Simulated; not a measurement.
## The substitutional impurity Ag_Si in SiC (P6_3mc) at charge −1

How does the lattice of SiC (P6_3mc) respond to Ag_Si at charge −1, and which states lie at the filling edge? The model is a cell of 108 host atoms with 1 Si taken out and 1 Ag put in.

Program: an electronic-structure code. Level of theory: plane-wave PAW DFT, r2SCAN; relaxation and single points of a defect supercell at fixed charge in a uniform background. Results are calculated unless marked as measured.

## 1. Starting point

The cell holds 108 atoms: 53 Si, 54 C and 1 Ag. Cell: a = 9.236 Å, b = 9.236 Å, c = 15.108 Å, α = 90.0°, β = 90.0°, γ = 120.0°. It derives from SiC (space group P6_3mc). Nearest the centre at fractional (0.667, 0.667, 0.500): Ag101 at 0.00 Å, C71 at 1.89 Å, C107 at 1.89 Å, C59 at 1.89 Å, C104 at 1.89 Å, Si77 at 3.08 Å, Si53 at 3.08 Å, Si5 at 3.08 Å. The cell carries charge −1.

The host's dielectric constants go in as inputs: (7.09, 7.09, 7.35) for the electrons alone, (10.43, 10.43, 10.95) with the ions, computed on the host (DFPT, PBEsol, on the r2SCAN cell), and a cell off the functional's own equilibrium shifts the ionic part.

The cell's shortest repeat is 9.2 Å.

The total moment is held at 2 μB.

## 2. Relaxation, r2SCAN

Random displacements of about 0.05 Å break the site symmetry at the start, so that the relaxation can reach a distorted minimum if there is one. Forces are taken at one point at (¼, ¼, ¼). The cell holds 1 electron more than the neutral one, with a uniform background that keeps it neutral on the whole. The moment is locked at 2 μB to get this spin state; other moments, where tried, are runs of their own.

Contents of qm1_M2.relax/input.yaml:

```yaml
crystal:
  lattice:
    - [9.23599493, 0.0, 0.0]
    - [-4.61799746, 7.99860624, 0.0]
    - [0.0, 0.0, 15.1078644]
  atoms:
    - { symbol: Si, position: [0.11111111, 0.22222222, 0.8329854] }
    - { symbol: Si, position: [0.22222222, 0.11111111, 0.3329854] }
[... 2 atom lines left out ...]
    - { symbol: Si, position: [0.0, 0.0, 0.49972248] }
[... 2 atom lines left out ...]
    - { symbol: C, position: [0.0, 0.0, 0.37436694] }
[... 2 atom lines left out ...]
    - { symbol: C, position: [0.22222222, 0.11111111, 0.54152848] }
[... 2 atom lines left out ...]
    - { symbol: Si, position: [0.22222222, 0.44444444, 0.3329854] }
    - { symbol: Si, position: [0.22222222, 0.44444444, 0.66650102] }
[... 7 atom lines left out ...]
    - { symbol: C, position: [0.22222222, 0.44444444, 0.54152848] }
[... 5 atom lines left out ...]
    - { symbol: Si, position: [0.0, 0.66666667, 0.49972248] }
[... 2 atom lines left out ...]
    - { symbol: C, position: [0.0, 0.66666667, 0.37436694] }
    - { symbol: C, position: [0.11111111, 0.88888889, 0.70799668] }
[... 1 atom line left out ...]
    - { symbol: C, position: [0.22222222, 0.77777778, 0.54152848] }
[... 5 atom lines left out ...]
    - { symbol: Si, position: [0.33333333, 0.0, 0.49972248] }
[... 3 atom lines left out ...]
    - { symbol: C, position: [0.44444444, 0.22222222, 0.70799668] }
[... 1 atom line left out ...]
    - { symbol: C, position: [0.55555556, 0.11111111, 0.54152848] }
[... 2 atom lines left out ...]
    - { symbol: Si, position: [0.55555556, 0.44444444, 0.3329854] }
    - { symbol: Si, position: [0.55555556, 0.44444444, 0.66650102] }
[... 1 atom line left out ...]
    - { symbol: Si, position: [0.33333333, 0.33333333, 0.49972248] }
[... 2 atom lines left out ...]
    - { symbol: C, position: [0.33333333, 0.33333333, 0.37436694] }
    - { symbol: C, position: [0.44444444, 0.55555556, 0.70799668] }
    - { symbol: C, position: [0.55555556, 0.44444444, 0.20799668] }
    - { symbol: C, position: [0.55555556, 0.44444444, 0.54152848] }
[... 2 atom lines left out ...]
    - { symbol: Si, position: [0.55555556, 0.77777778, 0.3329854] }
    - { symbol: Si, position: [0.55555556, 0.77777778, 0.66650102] }
[... 1 atom line left out ...]
    - { symbol: Si, position: [0.33333333, 0.66666667, 0.49972248] }
[... 2 atom lines left out ...]
    - { symbol: C, position: [0.33333333, 0.66666667, 0.37436694] }
    - { symbol: C, position: [0.44444444, 0.88888889, 0.70799668] }
    - { symbol: C, position: [0.55555556, 0.77777778, 0.20799668] }
    - { symbol: C, position: [0.55555556, 0.77777778, 0.54152848] }
[... 2 atom lines left out ...]
    - { symbol: Si, position: [0.88888889, 0.11111111, 0.3329854] }
    - { symbol: Si, position: [0.88888889, 0.11111111, 0.66650102] }
[... 1 atom line left out ...]
    - { symbol: Si, position: [0.66666667, 0.0, 0.49972248] }
[... 2 atom lines left out ...]
    - { symbol: C, position: [0.66666667, 0.0, 0.37436694] }
[... 2 atom lines left out ...]
    - { symbol: C, position: [0.88888889, 0.11111111, 0.54152848] }
[... 2 atom lines left out ...]
    - { symbol: Si, position: [0.88888889, 0.44444444, 0.3329854] }
    - { symbol: Si, position: [0.88888889, 0.44444444, 0.66650102] }
[... 1 atom line left out ...]
    - { symbol: Si, position: [0.66666667, 0.33333333, 0.49972248] }
[... 2 atom lines left out ...]
    - { symbol: C, position: [0.66666667, 0.33333333, 0.37436694] }
    - { symbol: C, position: [0.77777778, 0.55555556, 0.70799668] }
[... 1 atom line left out ...]
    - { symbol: C, position: [0.88888889, 0.44444444, 0.54152848] }
[... 2 atom lines left out ...]
    - { symbol: Si, position: [0.88888889, 0.77777778, 0.3329854] }
    - { symbol: Si, position: [0.88888889, 0.77777778, 0.66650102] }
[... 1 atom line left out ...]
    - { symbol: Ag, position: [0.66666667, 0.66666667, 0.49972248] }
[... 2 atom lines left out ...]
    - { symbol: C, position: [0.66666667, 0.66666667, 0.37436694] }
    - { symbol: C, position: [0.77777778, 0.88888889, 0.70799668] }
    - { symbol: C, position: [0.88888889, 0.77777778, 0.20799668] }
    - { symbol: C, position: [0.88888889, 0.77777778, 0.54152848] }
    - { symbol: C, position: [0.77777778, 0.88888889, 0.04152848] }
  host:
    repeats: [3, 3, 1]
    atoms:
      - { symbol: Si, position: [0.33333333, 0.66666667, 0.8329854] }
      - { symbol: Si, position: [0.66666667, 0.33333333, 0.3329854] }
      # ... 10 more atoms of the perfect host
total_charge: -1
basis:
  ecutwfc: 500
  xc_grid: 2
hamiltonian:
  xc: r2scan
  pseudopotentials: { kind: paw, paw: { folder: soft_1 } }
kpoints:
  mp_grid: { grid: [1, 1, 1], shift: [0.25, 0.25, 0.25] }
magnetization:
  spin_polarized: true
  initial_magnetization: 2
  spin_locking: { lock_magnetization: hard }
scf:
  occupations: { method: fixed }
  max_iter: 80
output:
  forces: true
  charged_corrections:
    epsilon: [7.09, 7.09, 7.35]
    static_epsilon: [10.43, 10.43, 10.95]
    defect_position: [0.666667, 0.666667, 0.499722]
relax:
  f_tol: 0.02
  max_steps: 80
  random_displacement: { amplitude: 0.05, seed: 9255 }
checkpoint:
  write: "../qm1_M2.relax.run"
  compress: false
  write_wavefunctions: true
  write_every: 100000
```

Run with:

```sh
$ dft run input.yaml --threads 8 --pin off --max-ram 15073MiB --backend cpu --events-out ev --progress --plain --runs-dir out
```

Numbers of over 12 decimals in the logs are rounded to 6 here.

What it wrote:

```text
[... repeated set-up lines and file paths are left out, and long positions are rounded to six places ...]
Warning: This run holds its total moment fixed (magnetization.spin_locking.lock_magnetization: hard) and mixes its density by anderson or broyden (scf.mixing.algorithm, typed or taken by auto). [...]
Engine: dft, aarch64-unknown-linux-gnu
Pseudopotentials: kind: paw
Pseudopotential: Si, paw, valence charge 4, recommended cutoff 500 eV (meta_gga), soft_1/Si.paw
Pseudopotential: C, paw, valence charge 4, recommended cutoff 500 eV (meta_gga), soft_1/C.paw
Pseudopotential: Ag, paw, valence charge 19, recommended cutoff 500 eV (meta_gga), soft_1/Ag.paw
Functional definition: r2SCAN
  parameter k0 = 0.174
  parameter k1 = 0.065
  parameter a1 = 4.9479
  exchange = r2scan_x(k0 = k0, k1 = k1, a1 = a1)
  correlation = r2scan_c
Crystal: 108 atoms, lattice volume = 1116.095 Å³
Basis set: ecut = 500 eV, 28399 PW (Γ), exchange–correlation on 144×144×240 points (8 copies of the dense FFT grid, shifted against one another)
Bands: 333, of which v1, the nominal top of the filled ones, is band 224 counted from 1 (223 counted from 0)
Symmetry: 1 space group operations
k-points: 1
Non-local potential: Si, projectors of the file, l = 0: 2, l = 1: 2, l = 2: 1
Non-local potential: C, projectors of the file, l = 0: 2, l = 1: 2, l = 2: 1
Non-local potential: Ag, projectors of the file, l = 0: 3, l = 1: 2, l = 2: 2, l = 3: 1
PAW form: soft (Blöchl's): semilocal exchange-correlation on the pseudo side does not see the compensation charge
PAW frozen core: Si, regenerated for the run's functional (the file was generated under x = pbe(κ = 0.804, μ = 0.219515), c = pbe(β = 0.066725))
PAW frozen core: C, regenerated for the run's functional (the file was generated under x = pbe(κ = 0.804, μ = 0.219515), c = pbe(β = 0.066725))
PAW frozen core: Ag, regenerated for the run's functional (the file was generated under x = pbe(κ = 0.804, μ = 0.219515), c = pbe(β = 0.066725))
PAW one-centre angular grid: Si, 302 points (default); XC on 160 Gauss nodes
PAW one-centre angular grid: C, 302 points (default); XC on 219 of its mesh's 2255 points in the sphere
PAW one-centre angular grid: Ag, 590 points (default); XC on 160 Gauss nodes
Initial density: superposition of atomic densities (chi_scale 0.1, normalization cell)
Starting moments: Σ|m| = 2 μB on 108 of 108 sites
Initial wavefunctions: pseudopotential atomic-orbital guess
Functional: x = r2scan, c = r2scan; τ floored in thin density (d = 2e-4 eV/Å³)
SCF iter   1: F=—  HF=-55152.236267 eV  |F-HF|=—  |Δ(HF+E_count)|=         —  Δρ=7.63e-2 (↑7.26e-2 ↓7.63e-2)  dr2=3.08e2  dr2_τ=7.69e0  dr2_m=4.73e-1  M=2.000 μB ∫|m|=2.010 μB  β_m=1.20  ethr=3.10e-3  ⟨swp⟩=5.0  Hψ=2264  notcnv=0  defer=210
preconditioner: auto → Resta (q_TF=auto, 2.343 Å⁻¹)  ε∞=3.9  [insulator: Δε(μ)=0.111 eV  Ē_g=13.630 eV  n_scr=244 (ndim 8)  ℏωp=23.3 eV  f_vac=0.000  ε∞_Penn≈3.9]
spin=Collinear: Resta preconditioning applied to the charge; magnetization (m = ρ↑ − ρ↓) channel mixes plain (no charge-response kernel on spin).
SCF iter   2: F=—  HF=-55093.111588 eV  |F-HF|=—  |Δ(HF+E_count)|=    5.91e1  Δρ=4.21e-2 (↑4.21e-2 ↓4.15e-2)  dr2=9.26e1  dr2_τ=4.47e-1  dr2_m=1.16e-1  M=2.000 μB ∫|m|=2.088 μB  β_m=1.20  ethr=3.10e-3  ⟨swp⟩=3.0  Hψ=1146  notcnv=0  defer=214  κ⁻¹=1.0e0(r=1)
SCF iter   3: F=—  HF=-55076.257624 eV  |F-HF|=—  |Δ(HF+E_count)|=    1.69e1  Δρ=1.83e-2 (↑1.83e-2 ↓1.82e-2)  dr2=1.25e1  dr2_τ=5.05e-2  dr2_m=3.12e-2  M=2.000 μB ∫|m|=2.168 μB  β_m=1.20  ethr=3.10e-3  ⟨swp⟩=3.0  Hψ=1121  notcnv=0  defer=214  κ⁻¹=1.2e-1(r=2)
SCF iter   4: F=—  HF=-55076.715487 eV  |F-HF|=—  |Δ(HF+E_count)|=   4.58e-1  Δρ=1.06e-2 (↑1.06e-2 ↓1.05e-2)  dr2=2.82e0  dr2_τ=1.61e-2  dr2_m=3.00e-3  M=2.000 μB ∫|m|=2.177 μB  β_m=1.20  ethr=2.80e-3  ⟨swp⟩=3.0  Hψ=1094  notcnv=0  defer=214  κ⁻¹=4.7e-3(r=3)
SCF iter   5: F=—  HF=-55077.170664 eV  |F-HF|=—  |Δ(HF+E_count)|=   4.55e-1  Δρ=3.53e-3 (↑3.47e-3 ↓3.53e-3)  dr2=3.29e-1  dr2_τ=2.58e-3  dr2_m=4.29e-3  M=2.000 μB ∫|m|=2.141 μB  β_m=1.20  ethr=6.30e-4  ⟨swp⟩=2.0  Hψ=465  notcnv=0  defer=214  κ⁻¹=1.5e-3(r=4)
SCF iter   6: F=—  HF=-55077.237801 eV  |F-HF|=—  |Δ(HF+E_count)|=   6.71e-2  Δρ=8.95e-4 (↑8.95e-4 ↓8.61e-4)  dr2=2.47e-2  dr2_τ=2.50e-4  dr2_m=1.07e-3  M=2.000 μB ∫|m|=2.141 μB  β_m=1.20  ethr=7.35e-5  ⟨swp⟩=2.5  Hψ=811  notcnv=0  defer=214  κ⁻¹=2.0e-4(r=5)
SCF iter   7: F=—  HF=-55077.241577 eV  |F-HF|=—  |Δ(HF+E_count)|=   3.78e-3  Δρ=5.84e-4 (↑5.63e-4 ↓5.84e-4)  dr2=9.32e-3  dr2_τ=6.93e-5  dr2_m=5.09e-5  M=2.000 μB ∫|m|=2.146 μB  β_m=1.20  ethr=5.50e-6  ⟨swp⟩=2.5  Hψ=765  notcnv=0  defer=214  κ⁻¹=3.6e-5(r=6)
SCF iter   8: F=—  HF=-55077.242967 eV  |F-HF|=—  |Δ(HF+E_count)|=   1.39e-3  Δρ=2.91e-4 (↑2.91e-4 ↓2.79e-4)  dr2=1.92e-3  dr2_τ=2.05e-5  dr2_m=3.14e-5  M=2.000 μB ∫|m|=2.149 μB  β_m=1.20  ethr=2.08e-6  ⟨swp⟩=3.0  Hψ=1130  notcnv=0  defer=214  κ⁻¹=4.3e-6(r=7)
SCF iter   9: F=—  HF=-55077.243721 eV  |F-HF|=—  |Δ(HF+E_count)|=   7.55e-4  Δρ=1.21e-4 (↑1.09e-4 ↓1.21e-4)  dr2=4.04e-4  dr2_τ=2.35e-6  dr2_m=3.85e-6  M=2.000 μB ∫|m|=2.146 μB  β_m=1.20  ethr=4.29e-7  ⟨swp⟩=2.0  Hψ=910  notcnv=0  defer=214  κ⁻¹=1.3e-6(r=8)
SCF iter  10: F=—  HF=-55077.243879 eV  |F-HF|=—  |Δ(HF+E_count)|=   1.58e-4  Δρ=4.03e-5 (↑4.03e-5 ↓3.26e-5)  dr2=3.87e-5  dr2_τ=5.02e-7  dr2_m=1.50e-6  M=2.000 μB ∫|m|=2.145 μB  β_m=1.20  ethr=9.02e-8  ⟨swp⟩=2.0  Hψ=833  notcnv=0  defer=214  κ⁻¹=1.3e-6(r=8)
SCF iter  11: F=—  HF=-55077.243896 eV  |F-HF|=—  |Δ(HF+E_count)|=   1.63e-5  Δρ=1.87e-5 (↑1.87e-5 ↓1.87e-5)  dr2=1.19e-5  dr2_τ=1.04e-7  dr2_m=4.90e-7  M=2.000 μB ∫|m|=2.146 μB  β_m=1.20  ethr=2.23e-9  ⟨swp⟩=4.0  Hψ=1830  notcnv=0  κ⁻¹=1.0e-6(r=8)
SCF iter  12: F=-55077.243894 eV  HF=-55077.243896 eV  |F-HF|=1.95e-6  |Δ(HF+E_count)|=   1.26e-8  Δρ=1.22e-5 (↑1.07e-5 ↓1.22e-5)  dr2=4.76e-6  dr2_τ=2.98e-8  dr2_m=7.26e-8  M=2.000 μB ∫|m|=2.146 μB  ethr=2.23e-9  ⟨swp⟩=4.0  Hψ=1574  notcnv=0
SCF 1 converged in 12 iterations: F = -55077.243894 eV  dr2 = 4.76e-6
  greatest PAW one-centre occupation: 1.005 electrons in one spin orbital (limit 2), on the Ag atom at site 100 (counted from 0), in its partial waves of l = 0
relax step   1: F+E_penalty+E_count = -55077.24389362 eV  Δ(F+E_penalty+E_count) = +0.000e0 eV  max|allowed force component| = 6.809e0 eV/Å  Δτ_max = 0.0000 Å  (12 SCF iters, dr2 threshold 1.00e-5 eV, accepted)
[... the SCF cycles and remarks between the steps are left out from here to the last step ...]
[...]
SCF iter   1: F=—  HF=-55083.542670 eV  |F-HF|=—  |Δ(HF+E_count)|=         —  Δρ=1.45e-5 (↑1.34e-5 ↓1.45e-5)  dr2=7.04e-6  dr2_τ=4.06e-8  dr2_m=1.08e-7  M=2.000 μB ∫|m|=2.174 μB  β_m=1.20  ethr=1.57e-9  ⟨swp⟩=1.0  Hψ=1500  notcnv=0  defer=214
SCF iter   2: F=—  HF=-55083.542670 eV  |F-HF|=—  |Δ(HF+E_count)|=   8.72e-7  Δρ=1.03e-5 (↑1.01e-5 ↓1.03e-5)  dr2=3.66e-6  dr2_τ=1.82e-8  dr2_m=1.61e-8  M=2.000 μB ∫|m|=2.174 μB  β_m=1.20  ethr=1.57e-9  ⟨swp⟩=2.0  Hψ=464  notcnv=0  defer=214  κ⁻¹=1.0e0(r=1)
SCF iter   3: F=—  HF=-55083.542671 eV  |F-HF|=—  |Δ(HF+E_count)|=   9.58e-7  Δρ=4.88e-6 (↑4.88e-6 ↓4.83e-6)  dr2=8.55e-7  dr2_τ=5.08e-9  dr2_m=6.33e-9  M=2.000 μB ∫|m|=2.174 μB  β_m=1.20  ethr=8.16e-10  ⟨swp⟩=2.0  Hψ=797  notcnv=0  defer=214  κ⁻¹=8.4e-2(r=2)
SCF iter   4: F=—  HF=-55083.542672 eV  |F-HF|=—  |Δ(HF+E_count)|=   3.36e-7  Δρ=1.83e-6 (↑1.73e-6 ↓1.83e-6)  dr2=1.27e-7  dr2_τ=9.79e-10  dr2_m=6.13e-9  M=2.000 μB ∫|m|=2.174 μB  β_m=1.20  ethr=1.91e-10  ⟨swp⟩=2.0  Hψ=799  notcnv=0  defer=214  κ⁻¹=2.9e-2(r=3)
SCF iter   5: F=—  HF=-55083.542672 eV  |F-HF|=—  |Δ(HF+E_count)|=   4.77e-8  Δρ=1.08e-6 (↑9.32e-7 ↓1.08e-6)  dr2=5.24e-8  dr2_τ=2.94e-10  dr2_m=1.20e-9  M=2.000 μB ∫|m|=2.174 μB  β_m=1.20  ethr=2.23e-11  ⟨swp⟩=4.0  Hψ=1544  notcnv=0  κ⁻¹=8.9e-3(r=4)
SCF iter   6: F=-55083.542672 eV  HF=-55083.542672 eV  |F-HF|=7.57e-10  |Δ(HF+E_count)|=   1.22e-8  Δρ=3.99e-7 (↑3.99e-7 ↓3.82e-7)  dr2=6.74e-9  dr2_τ=4.69e-11  dr2_m=1.24e-10  M=2.000 μB ∫|m|=2.174 μB  ethr=1.17e-11  ⟨swp⟩=4.0  Hψ=1508  notcnv=0
SCF 7 converged in 6 iterations: F = -55083.542672 eV  dr2 = 6.74e-9
relax step   7: F+E_penalty+E_count = -55083.54267182 eV  Δ(F+E_penalty+E_count) = -1.830e-6 eV  max|allowed force component| = 1.951e-2 eV/Å  Δτ_max = 0.0000 Å  (6 SCF iters, accepted)
NSCF: frozen V_eff on 1 k-points
the band table was solved once a step of the walk had ended and its energy, with any forces and stress, was formed, with the checks that follow a solve (3456 applications of the Hamiltonian). They found nothing against the state; [...]
iter 1 solved again at ethr=1.51e-12 eV; its pass at ethr=3.10e-3 eV (dr2=6.74e-9 eV) is discarded
SCF iter   1: F=—  HF=-55083.542672 eV  |F-HF|=—  |Δ(HF+E_count)|=         —  Δρ=3.99e-7 (↑3.99e-7 ↓3.83e-7)  dr2=6.72e-9  dr2_τ=4.71e-11  dr2_m=1.26e-10  M=2.000 μB ∫|m|=2.174 μB  β_m=1.20  ethr=1.51e-12  ⟨swp⟩=2.0  Hψ=2248  notcnv=0
SCF iter   2: F=-55083.542672 eV  HF=-55083.542672 eV  |F-HF|=1.02e-9  |Δ(HF+E_count)|=   1.25e-9  Δρ=2.78e-7 (↑2.77e-7 ↓2.78e-7)  dr2=3.33e-9  dr2_τ=1.77e-11  dr2_m=3.54e-11  M=2.000 μB ∫|m|=2.174 μB  ethr=1.50e-12  ⟨swp⟩=2.5  Hψ=1123  notcnv=0
SCF 8 converged in 2 iterations: F = -55083.542672 eV  dr2 = 3.33e-9
NSCF: frozen V_eff on 1 k-points
the band table was solved once a step of the walk had ended and its energy, with any forces and stress, was formed, with the checks that follow a solve (2137 applications of the Hamiltonian). They found nothing against the state; [...]
SCF converged after 2 iterations
Stability not checked: this state was not tested for a lower state beside it, because the mixer in use, unlike msr1, does not test its closes by its own steps (another_mixer; see scf.mixing.algorithm and scf.lower_state_search)
Magnetization: 2.0000 μB (225.0000 up, 223.0000 down)
Absolute magnetization: 2.1809 μB (∫|ρ↑−ρ↓|, with the PAW one-centre terms)
Spin contamination: 0.0094 ħ² per cell (⟨S²⟩ above its minimum at these occupations)
Per-site moments (μB) at R_I (Å): [(3.4090233649131807e-6, 0.776081), (-0.000395043, 0.775234), (-0.000477534, 0.776135), [... 105 left out ...]
Free energy (F): -55083.542672 eV
Harris-Foulkes:  -55083.542672 eV  (|F-HF|=1.02e-9)
Internal energy: -55083.542672 eV  (E = F + TS)
E sigma→0 (E₀):  -55083.542672 eV
Fermi energy:    10.361462 (↑ 10.361462, ↓ 10.357065) eV
--- Per-component energies (eV) ---
  E_band       = 1030.524031
  E_kinetic    = 7662.276906
  E_local      = -9378.003911  (includes V_loc(G=0)·N_el)
  E_nonlocal   = 2397.762659
  E_hartree    = 3806.253221
  E_xc         = -5590.237150
  E_vxc        = -6553.435966  (∫ρ·V_xc dr)
  E_paw        = -36933.200183  (= ΣΔE_a)
  E_vpaw       = -1021.848839  (= ΣTr[D̂ρ^β])
  E_aug_tail   = 0.000936  (compensation charges beyond the density's cutoff)
  E_vtau       = 311.265937  (kinetic-family band-sum trace: ∫τ·v_τ [+ j·A + Jᵃ·Aᵃ] dr)
  E_ewald      = -17042.497101
  E_core_change = -5.898050  (= ΣΔE_core)
  E_smearing   = -0.000000  (= −TS)
  E_closure    = -0.000000  (closes the sum)
  E_deformation_potential = -18.198470  (in the stress; not in F)
  Σ components = -55083.542672   (vs F -55083.542672, Δ=0.00e0)
--- Forces (eV/Å), atoms counted from 1 ---
  atom   1  Si    -0.00113462     0.00026025    -0.00672030
  atom   2  Si    -0.00057011    -0.00167805    -0.00032072
  [... 2 atoms left out ...]
  atom   5  Si     0.00366677     0.00531374    -0.00301520
  [... 23 atoms left out ...]
  atom  29  Si     0.00098867    -0.00170259     0.00043240
  [... 23 atoms left out ...]
  atom  53  Si     0.00053639    -0.00548554    -0.00009922
  [... 5 atoms left out ...]
  atom  59  C     -0.00064040     0.01138179    -0.00265916
  [... 5 atoms left out ...]
  atom  65  Si     0.00029433    -0.00356145    -0.00301671
  [... 5 atoms left out ...]
  atom  71  C      0.00494016    -0.00643599    -0.00738353
  [... 5 atoms left out ...]
  atom  77  Si     0.00706383     0.00411001    -0.00873199
  [... 23 atoms left out ...]
  atom 101  Ag     0.00717708    -0.00546725     0.01057791
  [... 2 atoms left out ...]
  atom 104  C      0.00760536     0.00749435     0.00039032
  [... 2 atoms left out ...]
  atom 107  C     -0.00843207    -0.00678209    -0.01994988
  [... 1 atom left out ...]
  max |Σ_I F_I| component: 4.64e-2 eV/Å
--- Charged-cell corrections in eV (Makov–Payne, q = -1.000 e, ε = [10.430, 10.430, 10.950]) ---
  F (periodic)     = -55083.542672  (uncorrected; the corrections below are reported, never added to it)
  E_corr1          = +0.166523  (monopole, q²α_M/2ε̄L, of the cell on which ε is isotropic)
  F Makov-Payne    = -55083.376149  (F + E_corr1; no measured alignment; for a localised charge, not one spread in a band: unchecked)
  no potential alignment in this run, which stands beside a crystal: run the host's input off dft write-host-input, and read the two finished runs by dft place-levels (neither reads a slab, a wire or a sheet, whose cell leaves a vacuum)
--- Band table (eV) ---
  k-point 0 ↑: bands = ["-84.3047", "-47.0260", "-46.8491", "-46.8113", [... 325 left out ...] "18.2747", "18.3156", "18.3634", "18.3783"]
  k-point 0 ↓: bands = ["-84.0254", "-46.6810", "-46.6122", "-46.5653", [... 325 left out ...] "18.2862", "18.3320", "18.3777", "18.3971"]
--- Relaxed structure (7 steps of the walk, 7 accepted, 0 SCFs on fresh bases) ---
  F+E_penalty+E_count = -55083.54267182 eV   max|allowed force component| = 1.951e-2 eV/Å
  atoms:
    - { symbol: Si, position: [0.111418, 0.221746, 0.832192] }
    - { symbol: Si, position: [0.221299, 0.111231, 0.332696] }
    [... 2 atoms left out ...]
    - { symbol: Si, position: [0.001667, 0.001103, 0.500150] }
    [... 23 atoms left out ...]
    - { symbol: Si, position: [0.000456, 0.669973, 0.500089] }
    [... 23 atoms left out ...]
    - { symbol: Si, position: [0.331913, 0.331473, 0.499832] }
    [... 5 atoms left out ...]
    - { symbol: C, position: [0.537454, 0.415636, 0.545567] }
    [... 5 atoms left out ...]
    - { symbol: Si, position: [0.332027, 0.666688, 0.499695] }
    [... 5 atoms left out ...]
    - { symbol: C, position: [0.542056, 0.791417, 0.546672] }
    [... 5 atoms left out ...]
    - { symbol: Si, position: [0.666603, 0.001335, 0.499722] }
    [... 23 atoms left out ...]
    - { symbol: Ag, position: [0.668927, 0.665168, 0.500467] }
    [... 2 atoms left out ...]
    - { symbol: C, position: [0.665191, 0.666294, 0.358485] }
    [... 2 atoms left out ...]
    - { symbol: C, position: [0.917924, 0.796175, 0.546212] }
    [... 1 atom left out ...]
```

The job ended after 4.1 min (8 threads of Arm Neoverse V2, shared host; peak memory 5.5 GiB; 32 min of CPU time).

[end of part 1 of 2]

[Logs are printed without paths, hosts, clocks, repeated set-up lines and the standing remarks that a program may print on its own settings, such as how far it seeks lower states.]

[Hosts, paths, dates, database ids (printed as entryN), source tags and the programs' standing remarks are cut or masked in the printed files.]

[A defect's name tells the site on which it was built; relaxed atoms can leave that site.]

[For some hosts the program warned that the k-mesh of the response run may be too coarse for force constants and the static dielectric constant; such warnings are not shown here.]
